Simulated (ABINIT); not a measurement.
# Quasiparticle gap of CsI (Pm-3m) in ABINIT, part 2 of 2

Aim: the G0W0 gap of CsI (Pm-3m) on PBE, step by step.

ABINIT 10.8.3; PBE and many-body steps on it, plane waves. Known limits of the many-body steps: not at the basis limit; no spin-orbit coupling.

So far. Step 3 (Empty states on the mesh, 4×4×4 mesh, 170 bands): On this mesh the gap is 3.883 eV. Step 4 (Screening, 4×4×4 mesh, 162 bands, screening to 136.1 eV): Local fields lower ε∞ by 18 %.

## Step 5: Self-energy, 4×4×4 mesh, 162 bands, screening to 136.1 eV

The self-energy is evaluated for the states that the input lists, and the levels follow from it, in one-shot runs by the linearised quasiparticle equation.

This step: G0W0 on PBE, plane waves, norm-conserving pseudopotentials.

run.abi reads:

```
acell 3*1.0 Angstrom
rprim 
  4.566700000000 0.000000000000 0.000000000000
  0.000000000000 4.566700000000 0.000000000000
  0.000000000000 0.000000000000 4.566700000000
ntypat 2
znucl 55 53
natom 2
typat 1 2
xred 
  0.000000000000 0.000000000000 0.000000000000
  0.500000000000 0.500000000000 0.500000000000
pp_dirpath "pseudos"
pseudos "Cs.upf, I.upf"
ecut 31
ngkpt 4 4 4
nshiftk 1
shiftk 0 0 0
kptopt 1
chksymbreak 0
istwfk *1
occopt 1
irdwfk 1
optdriver 4
nband 162
gwcalctyp 0
ecutsigx 31
symsigma 1
nkptgw 2
kptgw 
  0.5000000000 0.5000000000 0.0000000000
  0.0000000000 0.0000000000 0.0000000000
bdgw 
  6 10
  6 11
ecuteps 5
irdscr 1
ppmodel 1
indata_prefix "in"
outdata_prefix "out"
tmpdata_prefix "tmp"
```

On the command line:

```
$ OMP_NUM_THREADS=1 mpirun -n 8 abinit run.abi > log
```

Numbers of over 12 decimals in the logs are rounded to 6 here.

The program printed:

```text
.Version 10.8.3 of ABINIT. v10.8.2 released Aug 2026.

 Symmetries : space group Pm -3 m (#221); Bravais cP (primitive cubic)
[... echo of the input left out ...]
== DATASET  1 ==================================================================
-   mpi_nproc: 8, omp_nthreads: 1 (-1 if OMP is not activated)

--- !DatasetInfo
iteration_state: {dtset: 1, }
dimensions: {natom: 2, nkpt: 10, mband: 162, nsppol: 1, nspinor: 1, nspden: 1, mpw: 5400, }
cutoff_energies: {ecut:  31.0, pawecutdg:  -1.0, }
electrons: {nelect:   1.60000000E+01, charge:   0.00000000E+00, occopt:   1.00000000E+00, tsmear:   1.00000000E-02, }

 SIGMA: Calculation of the GW corrections

 Based on a program developped by R.W. Godby, V. Olevano, G. Onida, and L. Reining.
 Incorporated in ABINIT by V. Olevano, G.-M. Rignanese, and M. Torrent.
.Using double precision arithmetic ; gwpc =  8

[... cell and pseudopotentials left out ...]
--------------------------------------------------------------------------------

 ==== K-mesh for the wavefunctions ====
 Number of points in the irreducible wedge :    10
[... list of points left out ...]
 Together with 48 symmetry operations and time-reversal symmetry
 yields    64 points in the full Brillouin Zone.

 ==== Q-mesh for screening function ====
 Number of points in the irreducible wedge :    10
[... list of points left out ...]
 Together with 48 symmetry operations and time-reversal symmetry
 yields    64 points in the full Brillouin Zone.

 vcoul_init : cutoff-mode = AUXILIARY_FUNCTION
 q-points for optical limit:   1
     1)      0.000010    0.000020    0.000030
 setmesh: FFT mesh size selected  =    45x   45x   45
          total number of points  =        91125

 Number of electrons calculated from density =   16.0000; Expected =   16.0000
 average of density, n =  0.024895
 r_s =    2.1245
 omega_plasma =   15.2200 [eV]

 === KS Band Gaps ===
  >>>> For spin  1
   Minimum direct gap =   3.9685 [eV], located at k-point      :   0.0000  0.0000  0.0000
   Fundamental gap    =   3.8826 [eV], Top of valence bands at :   0.5000  0.5000  0.0000
                                       Bottom of conduction at :   0.0000  0.0000  0.0000
 SIGMA fundamental parameters:
 PLASMON POLE MODEL  1
 number of plane-waves for SigmaX                 5257
 number of plane-waves for SigmaC and W            341
 number of plane-waves for wavefunctions          5257
 number of bands                                   162
 number of independent spin polarizations            1
 number of spinorial components                      1
 number of k-points in IBZ                          10
 number of q-points in IBZ                          10
 number of symmetry operations                      48
 number of k-points in BZ                           64
 number of q-points in BZ                           64
 number of frequencies for dSigma/dE                 9
 frequency step for dSigma/dE [eV]                0.25
 number of omega for Sigma on real axis              0
 max omega for Sigma on real axis  [eV]           0.00
 zcut for avoiding poles [eV]                     0.10

 EPSILON^-1 parameters (SCR file):
 dimension of the eps^-1 matrix on file            341
 dimension of the eps^-1 matrix used               341
 number of plane-waves for wavefunctions          5257
 number of bands                                   162
 number of q-points in IBZ                          10
 number of frequencies                               2
 number of real frequencies                          1
 number of imag frequencies                          1

 matrix elements of self-energy operator (all in [eV])

 Perturbative Calculation

--- !SelfEnergy_ee
iteration_state: {dtset: 1, }
kpoint     : [   0.500,    0.500,    0.000, ]
spin       : 1
KS_gap     :    4.255
QP_gap     :    6.040
Delta_QP_KS:    1.785
data: !SigmaeeData |
     Band     E0 <VxcDFT>   SigX SigC(E0)      Z dSigC/dE  Sig(E)    E-E0       E
        6   0.521 -10.693 -14.016   1.564   0.797  -0.255 -12.094  -1.402  -0.881
        7   0.521 -10.693 -14.016   1.564   0.797  -0.255 -12.094  -1.402  -0.881
        8   1.377 -11.175 -14.175   1.397   0.801  -0.248 -12.459  -1.284   0.093
        9   5.632  -6.875  -3.183  -3.097   0.841  -0.188  -6.374   0.501   6.132
       10   6.310  -7.494  -3.617  -3.129   0.839  -0.192  -6.867   0.627   6.937

--- !SelfEnergy_ee
iteration_state: {dtset: 1, }
kpoint     : [   0.000,    0.000,    0.000, ]
spin       : 1
KS_gap     :    3.968
QP_gap     :    5.736
Delta_QP_KS:    1.767
data: !SigmaeeData |
     Band     E0 <VxcDFT>   SigX SigC(E0)      Z dSigC/dE  Sig(E)    E-E0       E
        6   1.291 -11.162 -14.184   1.406   0.801  -0.248 -12.457  -1.295  -0.004
        7   1.291 -11.162 -14.184   1.406   0.801  -0.248 -12.457  -1.295  -0.004
        8   1.291 -11.162 -14.184   1.406   0.801  -0.248 -12.457  -1.295  -0.004
        9   5.259  -6.867  -3.168  -3.140   0.844  -0.184  -6.395   0.472   5.731
       10   5.570  -6.929  -3.251  -3.055   0.840  -0.190  -6.405   0.524   6.094
       11   5.570  -6.929  -3.251  -3.055   0.840  -0.190  -6.405   0.524   6.094

== END DATASET(S) ==============================================================
================================================================================

 -outvars: echo values of variables after computation  --------
           etotal      0.0000000000E+00
            nband         162
             nkpt          10
          spgroup         221
 [... the other variables as echoed above ...]

 Calculation completed.
```

Run time: 27 s. Hardware: 8 MPI ranks of Intel Xeon Platinum 8259CL at 2.50GHz (Skylake/Cascade Lake), shared host; peak memory 2.5 GiB; 3.5 min of CPU time.

Numbers from this step:

```
G0W0 gap on the points computed              : 5.638 eV
starting gap on the mesh                     : 3.883 eV
k of the valence top                         : 0.5, 0.5, 0
k of the conduction bottom                   : 0, 0, 0
Z at the valence top                         : 0.801
Z at the conduction bottom                   : 0.844
least direct G0W0 gap on the computed points : 5.735 eV
```

The gap on the mesh goes from 3.88 eV to 5.64 eV, a correction of +1.76 eV.

Limits: finite bands, cutoff and mesh; no spin-orbit coupling. v1 is the top filled band, c1 the lowest empty one. The levels before and after the correction (eV, zero at the valence-band top of each column):

|  | conduction bottom | valence top |
| --- | --- | --- |
| Kohn-Sham | 3.88 | 0.00 |
| G0W0 | 5.64 | 0.00 |

|  | level | energy (eV) |
| --- | --- | --- |
| Kohn-Sham | (0.5 0.5 0) v3-v2 | -0.856 |
| Kohn-Sham | (0.5 0.5 0) v1 | 0.000 |
| Kohn-Sham | (0.5 0.5 0) c1 | 4.255 |
| Kohn-Sham | (0.5 0.5 0) c2 | 4.933 |
| Kohn-Sham | Γ v3-v1 | -0.086 |
| Kohn-Sham | Γ c1 | 3.883 |
| Kohn-Sham | Γ c2-c3 | 4.194 |
| G0W0 | (0.5 0.5 0) v3-v2 | -0.974 |
| G0W0 | (0.5 0.5 0) v1 | 0.000 |
| G0W0 | (0.5 0.5 0) c1 | 6.039 |
| G0W0 | (0.5 0.5 0) c2 | 6.844 |
| G0W0 | Γ v3-v1 | -0.097 |
| G0W0 | Γ c1 | 5.638 |
| G0W0 | Γ c2-c3 | 6.001 |

## Step 6: Where the time went

Times are wall times on 8 MPI ranks of Intel Xeon Platinum 8259CL at 2.50GHz (Skylake/Cascade Lake), shared host, good to a factor of about two.

| step | time | share | memory (GiB) |
| --- | --- | --- | --- |
| ground state | 10 s | 3 % | 0.72 |
| empty states on the mesh | 3.6 min | 68 % | 12 |
| screening | 67 s | 21 % | 2.2 |
| self-energy | 27 s | 8 % | 2.5 |

## Step 7: Results

| Quantity | Value |
| --- | --- |
| PBE gap | 3.88 eV, indirect |
| G0W0 gap on the mesh | 5.64 eV |
| GW settings | 4×4×4 mesh, 162 bands, screening to 136.1 eV, Godby-Needs plasmon pole |
| known limits | not at the basis limit; no spin-orbit coupling |

**Reading.** G0W0 moves the gap on the mesh from 3.88 eV to 5.64 eV (+1.76 eV), with Z of 0.80 and 0.84 at the edges. Local fields lower the RPA ε∞ on this mesh from 3.80 to 3.12. Only 2 of the mesh's irreducible points were corrected, so a valley elsewhere could overtake. The dearest step here is «empty states on the mesh». Bands and cutoff are finite, so the gap is not at the basis limit. The miss can reach some tenths of an eV and take either sign; the mesh is an error of its own. In the G0W0 run levels were corrected at 2 k points alone, so a gap called «on the mesh» is the least over those, and an edge elsewhere would be missed. The many-body steps are scalar-relativistic: spin-orbit coupling is not in them.

[Paths, hosts, dates, memory and timing lines, banners, echoed tables and standing remarks are left out of the program output.]

[Logs are printed without paths, hosts, clocks, repeated set-up lines and the standing remarks that a program may print on its own settings, such as how far it seeks lower states.]

[Runs of the session that timed out or met a known fault of the program may be left out.]

[Hosts, paths, dates, database ids (printed as entryN), source tags and the programs' standing remarks are cut or masked in the printed files.]

[G0W0 gaps are taken among the corrected bands and points alone; a level outside them can change the order at an edge.]

[Where the unnamed code stands beside ABINIT at settings called matched, ABINIT's density can come from a denser mesh and the files from another edition; pairs whose starting gaps differed by over 0.03 eV were left out, so agreement reads better than it is.]
